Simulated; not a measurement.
## Pt_Th (0) in a 80-atom cell of ThBr4 (I4_1/amd)

Wanted: the geometry of Pt_Th at charge 0 in ThBr4 (I4_1/amd), and the states that it brings. We take a cell of 80 host atoms with 1 Th taken out and 1 Pt put in.

Program: an electronic-structure code. Level of theory: plane-wave PAW DFT, PBEsol; relaxation and single points of a defect supercell. Results are calculated unless marked as measured.

**1. The starting structure**

The cell holds 80 atoms: 15 Th, 64 Br and 1 Pt. Cell: a = 14.884 Å, b = 14.884 Å, c = 14.884 Å, α = 106.6°, β = 106.6°, γ = 115.4°. It derives from ThBr4 (space group I4_1/amd). Nearest the centre at fractional (0.500, 0.500, 0.500): Pt72 at 0.00 Å, Br48 at 2.86 Å, Br53 at 2.86 Å, Br9 at 2.86 Å, Br75 at 2.86 Å, Br67 at 3.06 Å, Br14 at 3.06 Å, Br10 at 3.06 Å.

As a file:

```xyz
80
Lattice="-8.8967 8.8967 7.9516 8.8967 -8.8967 7.9516 8.8967 8.8967 -7.9516" Properties=species:S:1:pos:R:3 pbc="T T T"
Th    0.0000    4.4483    1.9879
Th    0.0000    0.0000    0.0000
Br    4.4483   -1.6469    3.3827
Br    1.6469    0.0000    5.3706
Br    2.8015    0.0000    0.5932
Br    0.0000    1.6469    2.5811
Br    4.4483    2.8015   -1.3947
Br    6.0952    0.0000    0.5932
Br    4.4483    1.6469    3.3827
Br    2.8015    4.4483    1.3947
Th    4.4483    8.8967   -1.9879
Th    4.4483    4.4483   -3.9758
Br    8.8967    2.8015   -0.5932
Br    6.0952    4.4483    1.3947
Br    7.2498    4.4483   -3.3827
Br    4.4483    6.0952   -1.3947
Br    8.8967    7.2498   -5.3706
Br   10.5435    4.4483   -3.3827
Br    8.8967    6.0952   -0.5932
Br    7.2498    8.8967   -2.5811
Th    4.4483    0.0000    5.9637
Th    4.4483   -4.4483    3.9758
Br    8.8967   -6.0952    7.3585
Br    6.0952   -4.4483    9.3464
Br    7.2498   -4.4483    4.5690
Br    4.4483   -2.8015    6.5569
Br    8.8967   -1.6469    2.5811
Br   10.5435   -4.4483    4.5690
Br    8.8967   -2.8015    7.3585
Br    7.2498    0.0000    5.3706
Th    8.8967    4.4483    1.9879
Th    8.8967    0.0000    0.0000
Br   13.3450   -1.6469    3.3827
Br   10.5435    0.0000    5.3706
Br   11.6981    0.0000    0.5932
Br    8.8967    1.6469    2.5811
Br   13.3450    2.8015   -1.3947
Br   14.9919    0.0000    0.5932
Br   13.3450    1.6469    3.3827
Br   11.6981    4.4483    1.3947
Th   -4.4483    8.8967    5.9637
Th   -4.4483    4.4483    3.9758
Br    0.0000    2.8015    7.3585
Br   -2.8015    4.4483    9.3464
Br   -1.6469    4.4483    4.5690
Br   -4.4483    6.0952    6.5569
Br    0.0000    7.2498    2.5811
Br    1.6469    4.4483    4.5690
Br    0.0000    6.0952    7.3585
Br   -1.6469    8.8967    5.3706
Th    0.0000   13.3450    1.9879
Th    0.0000    8.8967    0.0000
Br    4.4483    7.2498    3.3827
Br    1.6469    8.8967    5.3706
Br    2.8015    8.8967    0.5932
Br    0.0000   10.5435    2.5811
Br    4.4483   11.6981   -1.3947
Br    6.0952    8.8967    0.5932
Br    4.4483   10.5435    3.3827
Br    2.8015   13.3450    1.3947
Th    0.0000    4.4483    9.9395
Th    0.0000    0.0000    7.9516
Br    4.4483   -1.6469   11.3343
Br    1.6469    0.0000   13.3222
Br    2.8015    0.0000    8.5448
Br    0.0000    1.6469   10.5327
Br    4.4483    2.8015    6.5569
Br    6.0952    0.0000    8.5448
Br    4.4483    1.6469   11.3343
Br    2.8015    4.4483    9.3464
Th    4.4483    8.8967    5.9637
Pt    4.4483    4.4483    3.9758
Br    8.8967    2.8015    7.3585
Br    6.0952    4.4483    9.3464
Br    7.2498    4.4483    4.5690
Br    4.4483    6.0952    6.5569
Br    8.8967    7.2498    2.5811
Br   10.5435    4.4483    4.5690
Br    8.8967    6.0952    7.3585
Br    7.2498    8.8967    5.3706
```

Known beforehand: the electronic dielectric constant, (4.85, 4.85, 4.38), and the static one, (12.45, 12.45, 7.43), computed on the host (DFPT, PBEsol).

The cell's shortest repeat is 14.9 Å.

**2. Geometry, PBEsol**

Each atom starts 0.05 Å or so off its site in a random direction: a symmetric start keeps its symmetry, and would miss off-centre moves and Jahn–Teller distortions. Forces are taken at the zone centre alone.

File q0.relax/input.yaml:

```yaml
crystal:
  lattice:
    - [-4.44833066, 4.44833066, 3.97581509]
    - [4.44833066, -4.44833066, 3.97581509]
    - [4.44833066, 4.44833066, -3.97581509]
  atoms:
    - { symbol: Th, position: [0.75, 0.25, 0.5] }
    - { symbol: Th, position: [0.0, 0.0, 0.0] }
    - { symbol: Br, position: [0.240292, 0.925404, 0.314888] }
    - { symbol: Br, position: [0.675404, 0.860516, 0.185112] }
    - { symbol: Br, position: [0.074596, 0.389484, 0.314888] }
    - { symbol: Br, position: [0.509708, 0.324596, 0.185112] }
    - { symbol: Br, position: [0.139484, 0.324596, 0.814888] }
    - { symbol: Br, position: [0.074596, 0.759708, 0.685112] }
    - { symbol: Br, position: [0.610516, 0.925404, 0.685112] }
    - { symbol: Br, position: [0.675404, 0.490292, 0.814888] }
  supercell: [2, 2, 2]
  defects: [{ substitution: { at: 71, symbol: Pt } }]
basis:
  ecutwfc: 420
  xc_grid: 2
hamiltonian:
  xc: pbesol
  pseudopotentials: { kind: paw, paw: { folder: soft_1 }, xc_functional: pbe }
kpoints:
  mp_grid: { grid: [1, 1, 1] }
scf:
  occupations: { method: fixed }
  max_iter: 60
output:
  forces: true
  charged_corrections:
    epsilon: [4.85, 4.85, 4.38]
    static_epsilon: [12.45, 12.45, 7.43]
    defect_position: [0.5, 0.5, 0.5]
relax:
  f_tol: 0.02
  max_steps: 60
  random_displacement: { amplitude: 0.05, seed: 235 }
checkpoint:
  write: "../q0.relax.run"
  compress: false
  write_wavefunctions: true
  write_every: 100000
```

Run with:

```sh
$ dft run input.yaml --threads 4 --pin off --max-ram 17899MiB --backend cpu --events-out ev --progress --plain --runs-dir out
```

Numbers of over 12 decimals in the logs are rounded to 6 here.

Log:

```text
[... repeated set-up lines and file paths are left out, and long positions are rounded to six places ...]
Engine: dft, aarch64-unknown-linux-gnu
Pseudopotentials: kind: paw
Pseudopotential: Th, paw, valence charge 12, recommended cutoff 420 eV (normal), soft_1/Th.paw
Pseudopotential: Br, paw, valence charge 7, recommended cutoff 420 eV (normal), soft_1/Br.paw
Pseudopotential: Pt, paw, valence charge 18, recommended cutoff 420 eV (normal), soft_1/Pt.paw
Functional definition: PBEsol
  exchange = pbesol_x
  correlation = pbesol_c
Crystal: 80 atoms, lattice volume = 2517.505 Å³
Basis set: ecut = 420 eV, 49135 PW (Γ), exchange–correlation on 200×200×200 points (8 copies of the dense FFT grid, shifted against one another)
Bands: 403, of which v1, the nominal top of the filled ones, is band 323 counted from 1 (322 counted from 0)
Symmetry: 1 space group operations
k-points: 1
Non-local potential: Th, projectors of the file, l = 0: 3, l = 1: 2, l = 2: 2, l = 3: 3
Non-local potential: Br, projectors of the file, l = 0: 2, l = 1: 2, l = 2: 2
Non-local potential: Pt, projectors of the file, l = 0: 3, l = 1: 2, l = 2: 2, l = 3: 1
PAW form: soft (Blöchl's): semilocal exchange-correlation on the pseudo side does not see the compensation charge
PAW frozen core: Th, regenerated for the run's functional, and the local potential with it (the file was generated under x = pbe(κ = 0.804, μ = 0.219515), c = pbe(β = 0.066725))
PAW frozen core: Br, regenerated for the run's functional, and the local potential with it (the file was generated under x = pbe(κ = 0.804, μ = 0.219515), c = pbe(β = 0.066725))
PAW frozen core: Pt, regenerated for the run's functional, and the local potential with it (the file was generated under x = pbe(κ = 0.804, μ = 0.219515), c = pbe(β = 0.066725))
PAW one-centre angular grid: Th, 590 points (default); XC on 64 Gauss nodes
PAW one-centre angular grid: Br, 110 points (default); XC on 64 Gauss nodes
PAW one-centre angular grid: Pt, 590 points (default); XC on 64 Gauss nodes
Initial density: superposition of atomic densities (chi_scale 0.1, normalization cell, long waves kept (reshape's long-wave potential 0.25 eV rms))
Initial wavefunctions: pseudopotential atomic-orbital guess
Functional: x = pbesol(κ = 0.804, μ = 0.123457), c = pbesol(β = 0.046)
SCF iter   1: F=—  HF=-383646.286157 eV  |F-HF|=—  |Δ(HF+E_count)|=         —  Δρ=1.35e-1  dr2=1.97e3  ethr=3.10e-3  ⟨swp⟩=3.0  Hψ=1184  notcnv=0  defer=43
preconditioner: auto → Resta (q_TF=auto, 2.175 Å⁻¹)  ε∞=11.0  [insulator: Δε(μ)=0.013 eV  Ē_g=5.330 eV  n_scr=424 (ndim 8)  ℏωp=16.8 eV  f_vac=0.005  ε∞_Penn≈11.0]
SCF iter   2: F=—  HF=-383653.569870 eV  |F-HF|=—  |Δ(HF+E_count)|=    7.28e0  Δρ=6.91e-2  dr2=3.53e2  ethr=3.10e-3  ⟨swp⟩=4.0  Hψ=1433  notcnv=0  defer=77
SCF iter   3: F=—  HF=-383597.403396 eV  |F-HF|=—  |Δ(HF+E_count)|=    5.62e1  Δρ=4.09e-2  dr2=1.20e2  ethr=3.10e-3  ⟨swp⟩=3.0  Hψ=763  notcnv=0  defer=78
SCF iter   4: F=—  HF=-383575.129387 eV  |F-HF|=—  |Δ(HF+E_count)|=    2.23e1  Δρ=2.38e-2  dr2=2.31e1  ethr=3.10e-3  ⟨swp⟩=4.0  Hψ=769  notcnv=0  defer=78
SCF iter   5: F=—  HF=-383574.081311 eV  |F-HF|=—  |Δ(HF+E_count)|=    1.05e0  Δρ=1.99e-2  dr2=3.05e1  ethr=3.10e-3  ⟨swp⟩=3.0  Hψ=758  notcnv=0  defer=78
SCF iter   6: F=—  HF=-383571.478199 eV  |F-HF|=—  |Δ(HF+E_count)|=    2.60e0  Δρ=8.08e-3  dr2=3.89e0  ethr=3.10e-3  ⟨swp⟩=3.0  Hψ=503  notcnv=0  defer=78
SCF iter   7: F=—  HF=-383571.341059 eV  |F-HF|=—  |Δ(HF+E_count)|=   1.37e-1  Δρ=7.91e-3  dr2=3.55e0  ethr=6.02e-4  ⟨swp⟩=3.0  Hψ=530  notcnv=0  defer=78
SCF iter   8: F=—  HF=-383571.154549 eV  |F-HF|=—  |Δ(HF+E_count)|=   1.87e-1  Δρ=5.35e-3  dr2=1.99e0  ethr=5.49e-4  ⟨swp⟩=2.0  Hψ=433  notcnv=0  defer=78
SCF iter   9: F=—  HF=-383570.989078 eV  |F-HF|=—  |Δ(HF+E_count)|=   1.65e-1  Δρ=3.11e-3  dr2=6.13e-1  ethr=3.07e-4  ⟨swp⟩=2.0  Hψ=331  notcnv=0  defer=78
SCF iter  10: F=—  HF=-383570.911021 eV  |F-HF|=—  |Δ(HF+E_count)|=   7.81e-2  Δρ=1.68e-3  dr2=1.78e-1  ethr=9.48e-5  ⟨swp⟩=3.0  Hψ=447  notcnv=0  defer=78
SCF iter  11: F=—  HF=-383570.902886 eV  |F-HF|=—  |Δ(HF+E_count)|=   8.13e-3  Δρ=2.24e-3  dr2=2.57e-1  ethr=2.76e-5  ⟨swp⟩=2.0  Hψ=630  notcnv=0  defer=78
SCF iter  12: F=—  HF=-383570.888981 eV  |F-HF|=—  |Δ(HF+E_count)|=   1.39e-2  Δρ=9.62e-4  dr2=5.01e-2  ethr=2.76e-5  ⟨swp⟩=2.0  Hψ=331  notcnv=0  defer=78
SCF iter  13: F=—  HF=-383570.885105 eV  |F-HF|=—  |Δ(HF+E_count)|=   3.88e-3  Δρ=5.75e-4  dr2=1.80e-2  ethr=7.75e-6  ⟨swp⟩=3.0  Hψ=527  notcnv=0  defer=78
SCF iter  14: F=—  HF=-383570.883968 eV  |F-HF|=—  |Δ(HF+E_count)|=   1.14e-3  Δρ=1.36e-4  dr2=1.79e-3  ethr=2.78e-6  ⟨swp⟩=2.0  Hψ=328  notcnv=0  defer=78
SCF iter  15: F=—  HF=-383570.884189 eV  |F-HF|=—  |Δ(HF+E_count)|=   2.21e-4  Δρ=1.43e-4  dr2=1.13e-3  ethr=2.77e-7  ⟨swp⟩=2.0  Hψ=498  notcnv=0  defer=78
SCF iter  16: F=—  HF=-383570.884114 eV  |F-HF|=—  |Δ(HF+E_count)|=   7.49e-5  Δρ=5.83e-5  dr2=1.77e-4  ethr=1.75e-7  ⟨swp⟩=2.0  Hψ=339  notcnv=0  defer=78
SCF iter  17: F=—  HF=-383570.884116 eV  |F-HF|=—  |Δ(HF+E_count)|=   1.99e-6  Δρ=2.81e-5  dr2=4.38e-5  ethr=2.74e-8  ⟨swp⟩=2.0  Hψ=647  notcnv=0  defer=78
SCF iter  18: F=—  HF=-383570.884120 eV  |F-HF|=—  |Δ(HF+E_count)|=   4.38e-6  Δρ=1.62e-5  dr2=1.29e-5  ethr=6.78e-9  ⟨swp⟩=2.0  Hψ=649  notcnv=0  defer=78
SCF iter  19: F=-383570.884121 eV  HF=-383570.884122 eV  |F-HF|=2.95e-7  |Δ(HF+E_count)|=   1.58e-6  Δρ=5.62e-6  dr2=2.19e-6  ethr=1.55e-9  ⟨swp⟩=4.0  Hψ=1080  notcnv=0
SCF 1 converged in 19 iterations: F = -383570.884121 eV  dr2 = 2.19e-6
  greatest PAW one-centre occupation: 1.000 electrons in one spin orbital (limit 2), on the Pt atom at site 71 (counted from 0), in its partial waves of l = 0
relax step   1: F+E_penalty+E_count = -383570.88412140 eV  Δ(F+E_penalty+E_count) = +0.000e0 eV  max|allowed force component| = 1.433e0 eV/Å  Δτ_max = 0.0000 Å  (19 SCF iters, dr2 threshold 1.00e-5 eV, accepted)
[... the SCF cycles and remarks between the steps are left out from here to the last step ...]
relax step   2: F+E_penalty+E_count = -383572.35667743 eV  Δ(F+E_penalty+E_count) = -1.473e0 eV  max|allowed force component| = 1.092e0 eV/Å  Δτ_max = 0.1949 Å  (9 SCF iters, dr2 threshold 1.00e-4 eV, accepted)
relax step   3: F+E_penalty+E_count = -383572.95531063 eV  Δ(F+E_penalty+E_count) = -5.986e-1 eV  max|allowed force component| = 3.298e-1 eV/Å  Δτ_max = 0.1950 Å  (7 SCF iters, dr2 threshold 7.45e-5 eV, accepted)
relax step   4: F+E_penalty+E_count = -383573.08104973 eV  Δ(F+E_penalty+E_count) = -1.257e-1 eV  max|allowed force component| = 2.221e-1 eV/Å  Δτ_max = 0.2000 Å  (9 SCF iters, dr2 threshold 9.92e-6 eV, accepted)
relax step   5: F+E_penalty+E_count = -383573.10554608 eV  Δ(F+E_penalty+E_count) = -2.450e-2 eV  max|allowed force component| = 1.610e-1 eV/Å  Δτ_max = 0.0478 Å  (8 SCF iters, dr2 threshold 4.50e-6 eV, accepted)
relax step   6: F+E_penalty+E_count = -383573.13012420 eV  Δ(F+E_penalty+E_count) = -2.458e-2 eV  max|allowed force component| = 1.357e-1 eV/Å  Δτ_max = 0.1140 Å  (9 SCF iters, dr2 threshold 1.18e-5 eV, accepted)
relax step   7: F+E_penalty+E_count = -383573.21973215 eV  Δ(F+E_penalty+E_count) = -8.961e-2 eV  max|allowed force component| = 2.682e-1 eV/Å  Δτ_max = 0.1931 Å  (9 SCF iters, dr2 threshold 9.68e-6 eV, accepted)
relax step   8: F+E_penalty+E_count = -383573.40176181 eV  Δ(F+E_penalty+E_count) = -1.820e-1 eV  max|allowed force component| = 4.028e-1 eV/Å  Δτ_max = 0.1953 Å  (7 SCF iters, dr2 threshold 5.11e-5 eV, accepted)
relax step   9: F+E_penalty+E_count = -383573.57460489 eV  Δ(F+E_penalty+E_count) = -1.728e-1 eV  max|allowed force component| = 1.011e0 eV/Å  Δτ_max = 0.1929 Å  (6 SCF iters, dr2 threshold 1.00e-4 eV, accepted)
relax step  10: F+E_penalty+E_count = -383573.75655423 eV  Δ(F+E_penalty+E_count) = -1.819e-1 eV  max|allowed force component| = 8.892e-1 eV/Å  Δτ_max = 0.2000 Å  (6 SCF iters, dr2 threshold 1.00e-4 eV, accepted)
relax step  11: F+E_penalty+E_count = -383573.89512727 eV  Δ(F+E_penalty+E_count) = -1.386e-1 eV  max|allowed force component| = 3.161e-1 eV/Å  Δτ_max = 0.1387 Å  (6 SCF iters, dr2 threshold 1.00e-4 eV, accepted)
relax step  12: F+E_penalty+E_count = -383573.92553015 eV  Δ(F+E_penalty+E_count) = -3.040e-2 eV  max|allowed force component| = 1.090e-1 eV/Å  Δτ_max = 0.1856 Å  (7 SCF iters, dr2 threshold 1.26e-5 eV, accepted)
relax step  13: F+E_penalty+E_count = -383573.92176004 eV  Δ(F+E_penalty+E_count) = +3.770e-3 eV  max|allowed force component| = 2.207e-1 eV/Å  Δτ_max = 0.0585 Å  (6 SCF iters, dr2 threshold 1.41e-6 eV, rejected (line search))
relax step  14: F+E_penalty+E_count = -383573.93375367 eV  Δ(F+E_penalty+E_count) = -8.224e-3 eV  max|allowed force component| = 4.229e-2 eV/Å  Δτ_max = 0.0292 Å  (8 SCF iters, accepted)
SCF iter   1: F=—  HF=-383573.935383 eV  |F-HF|=—  |Δ(HF+E_count)|=         —  Δρ=2.68e-4  dr2=2.02e-3  ethr=8.45e-6  ⟨swp⟩=5.0  Hψ=1059  notcnv=0  defer=78
SCF iter   2: F=—  HF=-383573.934996 eV  |F-HF|=—  |Δ(HF+E_count)|=   3.86e-4  Δρ=1.40e-4  dr2=4.47e-4  ethr=3.13e-7  ⟨swp⟩=2.0  Hψ=733  notcnv=0  defer=78
SCF iter   3: F=—  HF=-383573.934932 eV  |F-HF|=—  |Δ(HF+E_count)|=   6.46e-5  Δρ=3.21e-5  dr2=4.39e-5  ethr=6.91e-8  ⟨swp⟩=2.0  Hψ=629  notcnv=0  defer=78
SCF iter   4: F=—  HF=-383573.935231 eV  |F-HF|=—  |Δ(HF+E_count)|=   3.00e-4  Δρ=1.36e-5  dr2=8.61e-6  ethr=6.80e-9  ⟨swp⟩=2.0  Hψ=649  notcnv=0  defer=78
SCF iter   5: F=—  HF=-383573.935232 eV  |F-HF|=—  |Δ(HF+E_count)|=   6.93e-7  Δρ=9.48e-6  dr2=4.27e-6  ethr=1.33e-9  ⟨swp⟩=2.0  Hψ=650  notcnv=0  defer=78
SCF iter   6: F=—  HF=-383573.935232 eV  |F-HF|=—  |Δ(HF+E_count)|=   4.02e-7  Δρ=2.23e-6  dr2=1.63e-7  ethr=6.61e-10  ⟨swp⟩=2.0  Hψ=650  notcnv=0  defer=78
SCF iter   7: F=-383573.935232 eV  HF=-383573.935232 eV  |F-HF|=8.15e-9  |Δ(HF+E_count)|=   1.62e-7  Δρ=6.26e-7  dr2=2.13e-8  ethr=1.55e-11  ⟨swp⟩=4.0  Hψ=1144  notcnv=0
SCF 15 converged in 7 iterations: F = -383573.935232 eV  dr2 = 2.13e-8
relax step  15: F+E_penalty+E_count = -383573.93523189 eV  Δ(F+E_penalty+E_count) = -1.478e-3 eV  max|allowed force component| = 1.153e-2 eV/Å  Δτ_max = 0.0155 Å  (7 SCF iters, accepted)
NSCF: frozen V_eff on 1 k-points
the band table was solved once a step of the walk had ended and its energy, with any forces and stress, was formed, with the checks that follow a solve (1939 applications of the Hamiltonian). They found nothing against the state; [...]
SCF converged after 7 iterations
Free energy (F): -383573.935232 eV
Harris-Foulkes:  -383573.935232 eV  (|F-HF|=8.15e-9)
Internal energy: -383573.935232 eV  (E = F + TS)
E sigma→0 (E₀):  -383573.935232 eV
Fermi energy:    4.637208 eV
--- Per-component energies (eV) ---
  E_band       = -2762.205128
  E_kinetic    = 12348.793039
  E_local      = -26195.085233  (includes V_loc(G=0)·N_el)
  E_nonlocal   = 5807.457569
  E_hartree    = 8298.118756
  E_xc         = -21596.806502
  E_vxc        = -9917.269450  (∫ρ·V_xc dr)
  E_paw        = -329661.574239  (= ΣΔE_a)
  E_vpaw       = -1402.341419  (= ΣTr[D̂ρ^β])
  E_aug_tail   = 0.001045  (compensation charges beyond the density's cutoff)
  E_ewald      = -32583.088637
  E_core_change = 8.248970  (= ΣΔE_core)
  E_smearing   = -0.000000  (= −TS)
  E_closure    = -0.000000  (closes the sum)
  Σ components = -383573.935232   (vs F -383573.935232, Δ=0.00e0)
--- Forces (eV/Å), atoms counted from 1 ---
  atom   1  Th     0.00342556    -0.00316331    -0.00160889
  atom   2  Th    -0.00338482     0.00314978     0.00125370
  [... 6 atoms left out ...]
  atom   9  Br     0.00194677    -0.00603375    -0.00140970
  atom  10  Br    -0.00145486    -0.00136702    -0.00261609
  [... 3 atoms left out ...]
  atom  14  Br     0.00422646    -0.00110204    -0.00245950
  [... 6 atoms left out ...]
  atom  21  Th    -0.00192979     0.00257365     0.00105267
  [... 26 atoms left out ...]
  atom  48  Br    -0.00706741     0.00165213     0.00119850
  [... 4 atoms left out ...]
  atom  53  Br     0.00158697    -0.00543406     0.00104667
  [... 13 atoms left out ...]
  atom  67  Br    -0.00098966    -0.00048091     0.00106387
  [... 4 atoms left out ...]
  atom  72  Pt     0.00977484     0.01152532     0.00053758
  [... 2 atoms left out ...]
  atom  75  Br    -0.00537985     0.00118165    -0.00143501
  atom  76  Br     0.00070711     0.00209731     0.00120365
  [... 4 atoms left out ...]
  max |Σ_I F_I| component: 1.65e-5 eV/Å
--- Band table (eV) ---
  k-point 0: bands = ["-94.3160", "-48.5078", "-48.3622", "-48.3113", [... 395 left out ...] "7.9219", "7.9272", "7.9313", "7.9429"]
--- Relaxed structure (15 steps of the walk, 14 accepted, 0 SCFs on fresh bases) ---
  F+E_penalty+E_count = -383573.93523189 eV   max|allowed force component| = 1.153e-2 eV/Å
  atoms:
    - { symbol: Th, position: [0.359773, 0.110170, 0.250727] }
    - { symbol: Th, position: [0.001925, 0.001033, 0.001491] }
    [... 6 atoms left out ...]
    - { symbol: Br, position: [0.377839, 0.515409, 0.388975] }
    - { symbol: Br, position: [0.264026, 0.167868, 0.364974] }
    [... 3 atoms left out ...]
    - { symbol: Br, position: [0.350324, 0.423284, 0.565491] }
    [... 6 atoms left out ...]
    - { symbol: Th, position: [0.391365, 0.640345, 0.250760] }
    [... 26 atoms left out ...]
    - { symbol: Br, position: [0.511488, 0.373379, 0.388893] }
    [... 4 atoms left out ...]
    - { symbol: Br, position: [0.620515, 0.480083, 0.667616] }
    [... 13 atoms left out ...]
    - { symbol: Br, position: [0.601305, 0.696544, 0.364644] }
    [... 4 atoms left out ...]
    - { symbol: Pt, position: [0.518685, 0.518370, 0.536946] }
    [... 2 atoms left out ...]
    - { symbol: Br, position: [0.547555, 0.687302, 0.667690] }
    - { symbol: Br, position: [0.715631, 0.641953, 0.565479] }
    [... 4 atoms left out ...]
```

The job ended after 5.5 min (4 threads of Arm Neoverse V2, shared host; peak memory 3.2 GiB; 22 min of CPU time).

Relaxation path:

| step | energy less that of the first step (eV) | largest force component (eV/Å) |
| --- | --- | --- |
| 1 | 0.0000 | 1.4326 |
| 2 | -1.4726 | 1.0916 |
| 3 | -2.0712 | 0.3298 |
| 4 | -2.1969 | 0.2221 |
| 5 | -2.2214 | 0.1610 |
| 6 | -2.2460 | 0.1357 |
| 7 | -2.3356 | 0.2682 |
| 8 | -2.5176 | 0.4028 |
| 9 | -2.6905 | 1.0107 |
| 10 | -2.8724 | 0.8892 |
| 11 | -3.0110 | 0.3161 |
| 12 | -3.0414 | 0.1090 |
| 13 | -3.0376 | 0.2207 |
| 14 | -3.0496 | 0.0423 |
| 15 | -3.0511 | 0.0115 |

Relaxation step 13 was tried and not accepted.

The atoms that moved most (Å, from the sites as typed, ahead of the random displacement, the mean shift of all atoms taken out):

| atom | dx | dy | dz | length |
| --- | --- | --- | --- | --- |
| Br67 | -0.352 | -0.405 | 0.863 | 1.016 |
| Br10 | -0.405 | -0.346 | -0.863 | 1.014 |
| Br9 | 0.241 | 0.590 | 0.627 | 0.894 |
| Br48 | 0.590 | 0.240 | -0.626 | 0.893 |
| Br65 | -0.097 | -0.655 | 0.060 | 0.665 |
| Br23 | -0.653 | -0.098 | -0.061 | 0.663 |
| Br14 | -0.410 | -0.067 | 0.260 | 0.490 |
| Br76 | -0.068 | -0.409 | -0.259 | 0.489 |

The largest force component ends at 0.0115 eV/Å, within the tolerance of 0.02 eV/Å. The energy fell by 3.05 eV, counted from the randomly displaced start.

Neighbours of Pt72 at the end:

| atom | distance (Å) |
| --- | --- |
| Br75 | 2.469 |
| Br53 | 2.469 |
| Br14 | 2.524 |
| Br76 | 2.524 |
| Br48 | 2.545 |
| Br9 | 2.545 |
| Br10 | 4.243 |
| Br67 | 4.243 |

(Part 1 of 2 ends here.)

[Logs are printed without paths, hosts, clocks, repeated set-up lines and the standing remarks that a program may print on its own settings, such as how far it seeks lower states.]

[Hosts, paths, dates, database ids (printed as entryN), source tags and the programs' standing remarks are cut or masked in the printed files.]

[A defect's name tells the site on which it was built; relaxed atoms can leave that site.]

[For some hosts the program warned that the k-mesh of the response run may be too coarse for force constants and the static dielectric constant; such warnings are not shown here.]
